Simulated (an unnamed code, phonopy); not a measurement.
## InAs: B_T against temperature, fitted and tested on a withheld row

The database entry behind the starting cell differs from later determinations by our own check (about 0.4 % short), so it need not match the best structure at ambient conditions.

System: InAs, 1 In and 1 As in the cell, space group F-43m. Cell as run: a = 4.261, b = 4.261, c = 4.261 Å, angles 60.0, 60.0, 60.0°, 2 atoms. From the study “Grüneisen parameters and expansion of InAs (F-43m)”.

Method: DFT LDA, scalar-relativistic, plane waves, PAW (unnamed code). Settings shared by all rows: cutoff 420 eV. This functional closes the gap of a crystal that is a semiconductor, so the runs use smearing; on a Γ-centred mesh partly filled states at the band edge can then soften the optical modes and make the results hang on the k-mesh, which was not tested here.

Phonopy-qha, vinet fit of F(V) at each temperature; no electronic free energy.

Results; the value marked ? is withheld:

```tsv
temperature (K)	B_T (GPa)
100	58.99
150	58.55
200	58.09
250	57.63
300	57.16
350	56.68
400	56.21
450	?
500	55.27
550	54.80
600	54.33
650	53.87
700	53.41
750	52.95
800	52.49
850	52.03
```

What B_T should the row at temperature = 450 K hold? Fit a suitable law to the other rows.

**Law.** Once most modes are excited, both the growth of the volume and the vibrations' own part of the curvature go almost in proportion to T, so B_T is close to a straight line. Only rows from 300 K up are used. In symbols, B_T = c0 + c1 τ, τ = T/100 K, with B_T in GPa.

**Fit.** Least squares on 11 rows: the means are 5.86364 for τ and 54.4727 for the value; the sums about the means are Sxx = 34.0455 and Sxy = -31.7359. So c1 = Sxy/Sxx = -0.93216 and c0 = 54.4727 − c1 × 5.86364 = 59.9386.

```tsv
temperature (K)	τ	computed	fit	computed − fit
300	3	57.16	57.142	0.018
350	3.5	56.68	56.676	0.004
400	4	56.21	56.210	0.000
500	5	55.27	55.278	-0.008
550	5.5	54.80	54.812	-0.012
600	6	54.33	54.346	-0.016
650	6.5	53.87	53.880	-0.010
700	7	53.41	53.413	-0.003
750	7.5	52.95	52.947	0.003
800	8	52.49	52.481	0.009
850	8.5	52.03	52.015	0.015
```

The modulus falls by 0.932 GPa for each 100 K, 1.6 % of its value at 300 K.

**Prediction.** At temperature = 450 K, τ = 4.5, so the law predicts 55.744 GPa. The computed value is 55.74 GPa, within one unit of its last digit of the prediction. The row lies between fitted rows, so this is an interpolation. The miss is of the size of the rounding of the printed values.

Measured cost of this study's runs, whether or not they are used above (unnamed code, LDA, InAs, 2 atoms, cutoff 420 eV), all on 4 threads of Arm Neoverse V2, shared host:

| run | k-mesh | q-mesh | runs | wall time |
| --- | --- | --- | --- | --- |
| SCF | 6×6×6 | – | 1 | 0.47 s |
| cell relaxation | 12×12×12 | – | 2 | 3.1 to 5.4 s each |
| DFPT phonons | 12×12×12 | 4×4×4 | 6 | 4.7 to 5.1 min each |
| SCF | 12×12×12 | – | 5 | 1.3 to 1.4 s each |

[Logs are printed without paths, hosts, clocks, repeated set-up lines and the standing remarks that a program may print on its own settings, such as how far it seeks lower states.]

[Hosts, paths, dates, database ids (printed as entryN), source tags and the programs' standing remarks are cut or masked in the printed files.]

[A step with changed settings may run another functional than the one named; its input shows which.]

[Pressures of single members of a volume series are the stress at the run's cutoff; with an incomplete basis they can lie off −dE/dV of the same runs, and they are not shown converged.]
